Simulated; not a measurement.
**Ti_i (6-fold void) in TiO2 (Pbcn): charge-transition levels and formation energies**

Aim: at which Fermi levels does Ti_i (6-fold void) in TiO2 (Pbcn) change its charge? The model is a cell of 96 host atoms with 1 Ti put in.

Method: place-levels on r2SCAN runs: charge-transition levels and formation energies with image-charge correction and potential alignment at the atomic sites; PAW set soft_1.

Most raw output is cut from this account.

### 1. The starting structure

The cell holds 97 atoms: 33 Ti and 64 O. Cell: a = 9.092 Å, b = 11.028 Å, c = 9.789 Å, α = 90.0°, β = 90.0°, γ = 90.0°. It derives from TiO2 (space group Pbcn). Nearest the centre at fractional (0.000, 0.309, 0.375): Ti97 at 0.00 Å, O57 at 1.97 Å, O12 at 1.97 Å, O55 at 1.97 Å, O6 at 1.97 Å, O65 at 2.04 Å, O8 at 2.04 Å, Ti1 at 2.30 Å.

Known beforehand: the electronic dielectric constant, (8.12, 6.56, 7.66), and the static one, (96.87, 32.60, 88.34), computed on the host (DFPT, PBEsol, on the r2SCAN cell), and a cell off the functional's own equilibrium shifts the ionic part.

The cell's shortest repeat is 9.1 Å.

### 2. The runs of each charge state

Levels follow from differences of total energies between charge states, each relaxed by itself.

Each atom starts 0.05 Å or so off its site in a random direction: a symmetric start keeps its symmetry, and would miss off-centre moves and Jahn–Teller distortions. Forces are taken at one point at (¼, ¼, ¼). The cell holds 1 electron fewer than the neutral one, with a uniform background that keeps it neutral on the whole. The electron count is odd, so at least one spin is unpaired; this run locks the moment at 1 μB.

The sampling was tested on the host first: at the k-points planned (1x1x1 shifted 0.25 0.25 0.25) its energy lies 0.000 eV an atom from the dense-mesh value, under the bound of 0.02 eV set for this test; that bounds the host's error, not the defect's.

One state's input; the others differ in charge, spin, start and seed, and in occupations where the table says so.

qp1_M1.relax/input.yaml

```yaml
crystal:
  lattice:
    - [4.54609151, 0.0, 0.0]
    - [0.0, 5.51384227, 0.0]
    - [0.0, 0.0, 4.89463554]
  atoms:
    - { symbol: Ti, position: [0.5, 0.67581718, 0.75] }
    - { symbol: Ti, position: [0.0, 0.82418282, 0.25] }
    - { symbol: Ti, position: [0.5, 0.32418282, 0.25] }
    - { symbol: Ti, position: [0.0, 0.17581718, 0.75] }
    - { symbol: O, position: [0.72887119, 0.61816223, 0.08083418] }
    - { symbol: O, position: [0.22887119, 0.88183777, 0.91916582] }
    - { symbol: O, position: [0.77112881, 0.88183777, 0.58083418] }
    - { symbol: O, position: [0.27112881, 0.61816223, 0.41916582] }
    - { symbol: O, position: [0.72887119, 0.38183777, 0.58083418] }
    - { symbol: O, position: [0.22887119, 0.11816223, 0.41916582] }
    - { symbol: O, position: [0.77112881, 0.11816223, 0.08083418] }
    - { symbol: O, position: [0.27112881, 0.38183777, 0.91916582] }
  supercell: [2, 2, 2]
  defects: [{ interstitial: { symbol: Ti, position: [0.0, 0.308589, 0.375] } }]
total_charge: 1
basis:
  ecutwfc: 500
  xc_grid: 2
hamiltonian:
  xc: r2scan
  pseudopotentials: { kind: paw, paw: { folder: soft_1 } }
kpoints:
  mp_grid: { grid: [1, 1, 1], shift: [0.25, 0.25, 0.25] }
magnetization:
  spin_polarized: true
  initial_magnetization: 1
  spin_locking: { lock_magnetization: hard }
scf:
  occupations: { method: fixed }
  max_iter: 100
output:
  forces: true
  charged_corrections: { epsilon: [8.12, 6.56, 7.66], static_epsilon: [96.87, 32.6, 88.34] }
relax:
  f_tol: 0.02
  max_steps: 80
  random_displacement: { amplitude: 0.05, seed: 7646 }
checkpoint:
  write: "../qp1_M1.relax.run"
  compress: false
  write_wavefunctions: true
  write_every: 100000
```

Launch:

```sh
dft run input.yaml --threads 32 --pin off --max-ram 56524MiB --backend cuda --events-out ev --progress --plain --runs-dir out --max-vram 78GiB
```

Defect states can disperse in a cell of this size, so the energy is taken again at a 2×2×2 shifted mesh, on the relaxed structure.

The run of this state that the levels use, under r2SCAN:

qp1_M1.point/input.yaml

```yaml
crystal:
  checkpoint: "../qp1_M1.relax.run"
  host: checkpoint
total_charge: 1
basis:
  ecutwfc: 500
  xc_grid: 2
hamiltonian:
  xc: r2scan
  pseudopotentials: { kind: paw, paw: { folder: soft_1 } }
kpoints:
  mp_grid: { grid: [2, 2, 2], shift: [0.5, 0.5, 0.5] }
magnetization:
  spin_polarized: true
  initial_magnetization: 1
  spin_locking: { lock_magnetization: hard }
scf:
  occupations: { method: fermi_dirac, width: 0.01 }
  max_iter: 100
output:
  forces: true
  eigenvalues: true
  charged_corrections:
    epsilon: [8.12, 6.56, 7.66]
    static_epsilon: [96.87, 32.6, 88.34]
    defect_position: [0.0, 0.308589, 0.375]
  eigenstates: { localisation: true }
  populations: true
  efg: {}
checkpoint:
  read: "../qp1_M1.relax.run"
  write: "../qp1_M1.point.run"
  compress: false
  write_wavefunctions: false
  write_every: 100000
```

Relaxations under r2SCAN at one point at (¼, ¼, ¼); times on 1 × NVIDIA GB200 with 32 threads of Arm Neoverse V2, shared host:

| charge | moment (μB) | occupations | outcome | steps | largest displacement against the far atoms (Å) | time |
| --- | --- | --- | --- | --- | --- | --- |
| 0 | 0 | fixed | converged | 9 | 0.27 | 10 s |
| +1 | 1 | fixed | converged | 8 | 0.29 | 14 s |
| +2 | 0 | fixed | converged | 11 | 0.34 | 12 s |
| +3 | 1 | fixed | converged | 6 | 0.38 | 11 s |
| +4 | 0 | fixed | converged | 8 | 0.46 | 9.8 s |
| 0 | 2 | fixed | converged | 10 | 0.27 | 20 s |
| +2 | 2 | fixed | converged | 7 | 0.32 | 13 s |

Single points under r2SCAN at a 2×2×2 shifted mesh; times on 1 × NVIDIA GB200 with 32 threads of Arm Neoverse V2, shared host:

| charge | moment (μB) | occupations | outcome | time |
| --- | --- | --- | --- | --- |
| 0 | 0 | fermi-dirac | converged | 5.6 s |
| +1 | 1 | fermi-dirac | converged | 13 s |
| +2 | 0 | fermi-dirac | converged | 4.5 s |
| +3 | 1 | fermi-dirac | converged | 12 s |
| +4 | 0 | fermi-dirac | converged | 5.1 s |
| 0 | 2 | fermi-dirac | converged | 14 s |
| +2 | 2 | fermi-dirac | converged | 12 s |

Distances (Å) from Ti97 to the nearest atoms after relaxation with r2SCAN:

| charge | moment (μB) | 1. | 2. | 3. | 4. | 5. | 6. |
| --- | --- | --- | --- | --- | --- | --- | --- |
| 0 | 0 | O 1.96 | O 1.96 | O 1.99 | O 1.99 | O 1.99 | O 1.99 |
| 0 | 2 | O 1.97 | O 1.97 | O 1.98 | O 1.98 | O 2.00 | O 2.00 |
| +1 | 1 | O 1.96 | O 1.96 | O 1.98 | O 1.98 | O 1.99 | O 2.00 |
| +2 | 0 | O 1.95 | O 1.96 | O 1.96 | O 1.97 | O 1.98 | O 1.99 |
| +2 | 2 | O 1.93 | O 1.93 | O 1.98 | O 1.98 | O 1.99 | O 1.99 |
| +3 | 1 | O 1.93 | O 1.94 | O 1.95 | O 1.95 | O 1.96 | O 1.97 |
| +4 | 0 | O 1.87 | O 1.88 | O 1.94 | O 1.94 | O 1.95 | O 1.95 |

### 3. Levels against the band edges, r2SCAN

A charged cell interacts with its images and the background, and its potential has another zero than the host's. place-levels removes the first by a point-charge model, screened by the static dielectric constant since the ions have relaxed around the charge, and the second by comparing potentials at atoms far from the defect.

The host is a run of the defect-free crystal in the same cutoffs, grids and k-points, so that basis and sampling errors cancel in part in the differences. Its band edges come from a run of the primitive cell that searches the zone for them. The host is run in a cell of 24 atoms on a matching mesh. Chemical potentials are energies per atom of Ti (hcp), run with the same functional and cutoff.

levels.point.yaml

```yaml
host:
  run: host.point.run
  levels_from: { run: edges.point.run }
states: [q0.point.run, qp1_M1.point.run, qp2.point.run, qp3_M1.point.run, qp4.point.run, q0_M2.point.run, qp2_M2.point.run]
geometry_from:
  q0.point.run: q0.relax.run
  qp1_M1.point.run: qp1_M1.relax.run
  qp2.point.run: qp2.relax.run
  qp3_M1.point.run: qp3_M1.relax.run
  qp4.point.run: qp4.relax.run
  q0_M2.point.run: q0_M2.relax.run
  qp2_M2.point.run: qp2_M2.relax.run
  host.point.run: host.relax.run
chemical_potentials:
  Ti:
    energy: -2504.373567
    dataset: <sha256 of the dataset>
epsilon: [8.12, 6.56, 7.66]
static_epsilon: [96.87, 32.6, 88.34]
vertical:
  - { from: qp1_M1.point.run, to: qp1_M1.point_neutral.run }
  - { from: qp2.point.run, to: qp2.point_neutral.run }
  - { from: qp3_M1.point.run, to: qp3_M1.point_neutral.run }
  - { from: qp4.point.run, to: qp4.point_neutral.run }
  - { from: qp2_M2.point.run, to: qp2_M2.point_neutral.run }
```

Launch:

```sh
dft place-levels levels.point.yaml -- --threads 32 --pin off --max-ram 56524MiB --backend cuda --max-vram 78GiB
```

Run time: 0.81 s. Hardware: 32 threads of Arm Neoverse V2, shared host.

Under r2SCAN the gap is 3.05 eV, (+4/+3) 2.62, (+3/+2) 2.69, (+2/+1) 2.93, (+1/0) 3.09 (outside the gap) eV.

Levels between the charges placed, in eV above the valence top:

|  | gap (eV) | (+4/+3) | (+3/+2) | (+2/+1) | (+1/0) |
| --- | --- | --- | --- | --- | --- |
| r2SCAN | 3.05 | 2.62 | 2.69 | 2.93 | 3.09 |

Corrections by state:

| charge | moment (μB) | image terms and alignment (eV) | band filling (eV) | ε used | over the lowest of its charge, as the program ranks them, band filling apart (eV) |
| --- | --- | --- | --- | --- | --- |
| +4 | 0.0 | 1.184 | - | principal values (32.60, 88.34, 96.87) | 0.000 |
| +3 | 1.0 | 0.915 | - | principal values (32.60, 88.34, 96.87) | 0.000 |
| +2 | 0.0 | 0.629 | - | principal values (32.60, 88.34, 96.87) | 0.000 |
| +1 | 1.0 | 0.327 | - | principal values (32.60, 88.34, 96.87) | 0.000 |
| 0 | 2.0 | 0.000 | - | - | 0.000 |
| +2 | 2.0 | 0.635 | - | principal values (32.60, 88.34, 96.87) | 0.145 |
| 0 | 0.0 | 0.000 | - | - | 0.078 |

The charged structures listed were also run neutral, and place-levels reads from each pair, by the potential or the spins, how wide the charge is by which they differ; that can be the carrier of either run.

| charge | rms radius (Å) | spread where it is widest against the cell (Å) | wide from (Å) | reading |
| --- | --- | --- | --- | --- |
| +4 | 5.5 | 3.59 | 1.91 | wide |
| +3 | 5.7 | 3.73 | 1.91 | wide |
| +2 | 6.2 | 4.29 | 1.91 | wide |
| +1 | 6.3 | 4.26 | 1.91 | wide |

The neutral runs of these pairs need not share the spin of the lowest neutral state, and very wide values only mean spread over the cell.

From the program's caveats on the states, each cut to its opening words:

- charge +4: it parts from the run at its places by a charge that spreads by about 3.6 Å along one vector (1.9 Å or more is wide), by its potential at epsilon [8.12, 6.56, [...]
- charge +4: its displacements don't fall off away from the defect: farther atoms stand 0.027 Å off the host's places
- charge +3 (1 μB): it parts from the run at its places by a charge that spreads by about 3.7 Å along one vector (1.9 Å or more is wide), by its potential at epsilon [8.12, 6.56, [...]
- charge +3 (1 μB): its displacements don't fall off away from the defect: farther atoms stand 0.022 Å off the host's places
- charge +3 (1 μB), +1 (1 μB), 0 (2 μB), +2 (2 μB): flagged: stability check not made
- charge +2, +1 (1 μB): it parts from the run at its places by a charge that spreads by about 4.3 Å along one vector (1.9 Å or more is wide), by its potential at epsilon [8.12, 6.56, [...]
- charge +2: its displacements don't fall off away from the defect: farther atoms stand 0.02 Å off the host's places
- charge +1 (1 μB), 0: its displacements don't fall off away from the defect: farther atoms stand 0.017 Å off the host's places
- charge 0 (2 μB): its displacements don't fall off away from the defect: farther atoms stand 0.015 Å off the host's places
- charge +2 (2 μB): it parts from the run at its places by a charge that spreads by about 3.1 Å along one vector (1.6 Å or more is wide), by its potential at epsilon [8.12, 6.56, [...]
- charge +2 (2 μB): its displacements don't fall off away from the defect: farther atoms stand 0.019 Å off the host's places

The host's formation energy from the elements is -3.318 eV per atom; it sets how far the chemical potentials can move.

Limit set by the element alone; other compounds of these elements are not counted. Chemical potentials from the elements' reference states: O 0.00 eV, Ti -9.95 eV. Formation energies (O-rich), with the Fermi level at the valence top and at the conduction bottom (gap 3.05 eV):

| charge | at valence top (eV) | at conduction bottom (eV) | correction included (eV) |
| --- | --- | --- | --- |
| +4 | -2.34 | 9.85 | 1.18 |
| +3 | 0.28 | 9.41 | 0.92 |
| +2 | 2.97 | 9.06 | 0.63 |
| +1 | 5.90 | 8.95 | 0.33 |
| 0 | 8.99 | 8.99 | 0.00 |

(Fermi level (eV), lowest formation energy (eV)): (0.00, -2.34), (0.28, -1.23), (0.55, -0.13), (0.83, 0.98), (1.11, 2.09), (1.38, 3.19), (1.66, 4.31), (1.94, 5.42), (2.22, 6.52), (2.49, 7.63), (2.77, 8.51), (3.05, 8.95)

Limit set by the element alone; other compounds of these elements are not counted. Chemical potentials from the elements' reference states: Ti 0.00 eV, O -4.98 eV. Formation energy by charge state (Ti-rich; gap 3.05 eV):

| charge | at valence top (eV) | at conduction bottom (eV) | correction included (eV) |
| --- | --- | --- | --- |
| +4 | -12.29 | -0.11 | 1.18 |
| +3 | -9.68 | -0.54 | 0.92 |
| +2 | -6.98 | -0.89 | 0.63 |
| +1 | -4.05 | -1.01 | 0.33 |
| 0 | -0.96 | -0.96 | 0.00 |

| Fermi level (eV) | lowest formation energy (eV) |
| --- | --- |
| 0.00 | -12.29 |
| 0.28 | -11.19 |
| 0.55 | -10.08 |
| 0.83 | -8.97 |
| 1.11 | -7.87 |
| 1.38 | -6.76 |
| 1.66 | -5.64 |
| 1.94 | -4.54 |
| 2.22 | -3.43 |
| 2.49 | -2.32 |
| 2.77 | -1.45 |
| 3.05 | -1.01 |

### 4. The same at the relaxations' own k-points

The relaxations' own energies give the levels at their sampling, for comparison.

levels.relax_mesh.yaml

```yaml
host:
  run: host.relax.run
  levels_from: { run: edges.relax.run }
states: [q0.relax.run, qp1_M1.relax.run, qp2.relax.run, qp3_M1.relax.run, qp4.relax.run, q0_M2.relax.run, qp2_M2.relax.run]
chemical_potentials:
  Ti:
    energy: -2504.373567
    dataset: <sha256 of the dataset>
```

Launch:

```sh
dft place-levels levels.relax_mesh.yaml -- --threads 32 --pin off --max-ram 56524MiB --backend cuda --max-vram 78GiB
```

Elapsed: 0.27 s, on 32 threads.

Levels between neighbouring charges, in eV above the valence top:

|  | gap (eV) | (+4/+3) | (+3/+2) | (+2/+1) | (+1/0) |
| --- | --- | --- | --- | --- | --- |
| one point at (¼, ¼, ¼) | 3.05 | 2.62 | 2.70 | 2.94 | 3.09 |
| a 2×2×2 shifted mesh | 3.05 | 2.62 | 2.69 | 2.93 | 3.09 |

Going from one point at (¼, ¼, ¼) to a 2×2×2 shifted mesh moves the levels that carry no band-filling term by up to 0.01 eV and formation energies against the elements by up to 0.01 eV.

### 5. Levels against the band edges, PBEsol

PBEsol on the same structure is run to see how far the result rests on the functional, though not on the errors that semilocal functionals share; the sampling changes too, to one point at (¼, ¼, ¼), so differences hold both changes.

qp1_M1.pbesol/input.yaml

```yaml
crystal:
  checkpoint: "../qp1_M1.relax.run"
  host: checkpoint
total_charge: 1
basis:
  ecutwfc: 420
  xc_grid: 2
hamiltonian:
  xc: pbesol
  pseudopotentials: { kind: paw, paw: { folder: soft_1 }, xc_functional: pbe }
kpoints:
  mp_grid: { grid: [1, 1, 1], shift: [0.25, 0.25, 0.25] }
magnetization:
  spin_polarized: true
  initial_magnetization: 1
  spin_locking: { lock_magnetization: hard }
scf:
  occupations: { method: fermi_dirac, width: 0.01 }
  max_iter: 100
output:
  forces: true
  eigenvalues: true
  charged_corrections:
    epsilon: [8.12, 6.56, 7.66]
    static_epsilon: [96.87, 32.6, 88.34]
    defect_position: [0.0, 0.308589, 0.375]
  eigenstates: { localisation: true }
  populations: true
  efg: {}
checkpoint:
  write: "../qp1_M1.pbesol.run"
  compress: false
  write_wavefunctions: false
  write_every: 100000
```

The job ended after 6.2 s (1 × NVIDIA GB200 with 32 threads; peak memory 2.2 GiB; 71 s of CPU time).

levels.pbesol.yaml

```yaml
host:
  run: host.pbesol.run
  levels_from: { run: edges.pbesol.run }
states: [q0.pbesol.run, qp1_M1.pbesol.run, qp2.pbesol.run, qp3_M1.pbesol.run, qp4.pbesol.run, q0_M2.pbesol.run, qp2_M2.pbesol.run]
geometry_from:
  q0.pbesol.run: q0.relax.run
  qp1_M1.pbesol.run: qp1_M1.relax.run
  qp2.pbesol.run: qp2.relax.run
  qp3_M1.pbesol.run: qp3_M1.relax.run
  qp4.pbesol.run: qp4.relax.run
  q0_M2.pbesol.run: q0_M2.relax.run
  qp2_M2.pbesol.run: qp2_M2.relax.run
  host.pbesol.run: host.relax.run
chemical_potentials:
  Ti:
    energy: -2473.899945
    dataset: <sha256 of the dataset>
```

Launch:

```sh
dft place-levels levels.pbesol.yaml -- --threads 32 --pin off --max-ram 56524MiB --backend cuda --max-vram 78GiB
```

It took 0.48 s on 32 threads.

Under PBEsol the gap is 2.64 eV, (+4/+3) 2.33, (+3/+2) 2.30, (+2/+1) 2.63, (+1/0) 2.64 (with band filling) eV; the steps are inverted, so the lowest state changes at (+4/+2) 2.32 eV.

### 6. The ladder

Levels between neighbouring charges, in eV above each run's own valence top:

|  | gap (eV) | (+4/+3) | (+3/+2) | (+2/+1) | (+1/0) | GPU time a state at this stage (restarts are quicker than cold starts) |
| --- | --- | --- | --- | --- | --- | --- |
| r2SCAN, 2×2×2 shifted mesh | 3.05 | 2.62 | 2.69 | 2.93 | 3.09 | 9.4 s |
| PBEsol on r2SCAN structures, (¼, ¼, ¼) | 2.64 | 2.33 | 2.30 | 2.63 | 2.64 | 4.7 s |

### 7. What came out

```yaml
gap_of_the_host: 3.05 eV (r2SCAN)
level_plus_4_plus_3: 2.62 eV above the valence top
level_plus_3_plus_2: 2.69 eV above the valence top
level_plus_2_plus_1: 2.93 eV above the valence top
level_plus_1_over_0: 3.09 eV above the valence top, past the conduction bottom
lowest_of_the_charges_placed_just_above_the_valence_top_0p02_ev: +4
lowest_of_the_charges_placed_just_below_the_conduction_bottom_0p02_ev: +1
lowest_formation_energy_at_mid_gap_of_the_charges_run_o_rich: 3.75 eV
lowest_formation_energy_at_mid_gap_of_the_charges_run_ti_rich: -6.20 eV
```

In words: Of the charges placed (0, +1, +2, +3 and +4), the lowest changes at 2.62 eV (+4/+3), 2.69 eV (+3/+2) and 2.93 eV (+2/+1) above the valence top, in a gap of 3.05 eV. (+2/+1) lies nearer to a band edge than the share of the finite-size correction in it (0.30 eV), and that correction holds for a localised charge alone. (+2/+1) and (+1/0) lie 0.12 and 0.05 eV from a band edge, less than the doubt on such levels. Charges above +4 and below 0 were not placed, so these runs say nothing of levels that involve them. States placed: +4 at 0 μB; +3 at 1 μB; +2 at 0 μB and 2 μB; +1 at 1 μB; 0 at 2 μB and 0 μB. Other spin states or structures, where not listed, weren't placed. The lowest formation energy (Ti-rich) is negative across the gap, so the defect would form by itself: these chemical potentials lie beyond what competing compounds allow, or the host is unstable against it. Going from one point at (¼, ¼, ¼) to a 2×2×2 shifted mesh moves the levels that carry no band-filling term by up to 0.01 eV and formation energies against the elements by up to 0.01 eV. Keep in mind: r2SCAN makes the gap too small and tends to spread out bound carriers; where a gas molecule sets a chemical potential or the host's formation energy, its binding is uncorrected.

[Logs are printed without paths, hosts, clocks, repeated set-up lines and the standing remarks that a program may print on its own settings, such as how far it seeks lower states.]

[Hosts, paths, dates, database ids (printed as entryN), source tags and the programs' standing remarks are cut or masked in the printed files.]

[Where a table of states has a column of steps, it counts the stored structures, which are thinned; the runs took as many ionic steps or more.]

[A defect's name tells the site on which it was built; relaxed atoms can leave that site.]

[For some hosts the program warned that the k-mesh of the response run may be too coarse for force constants and the static dielectric constant; such warnings are not shown here.]
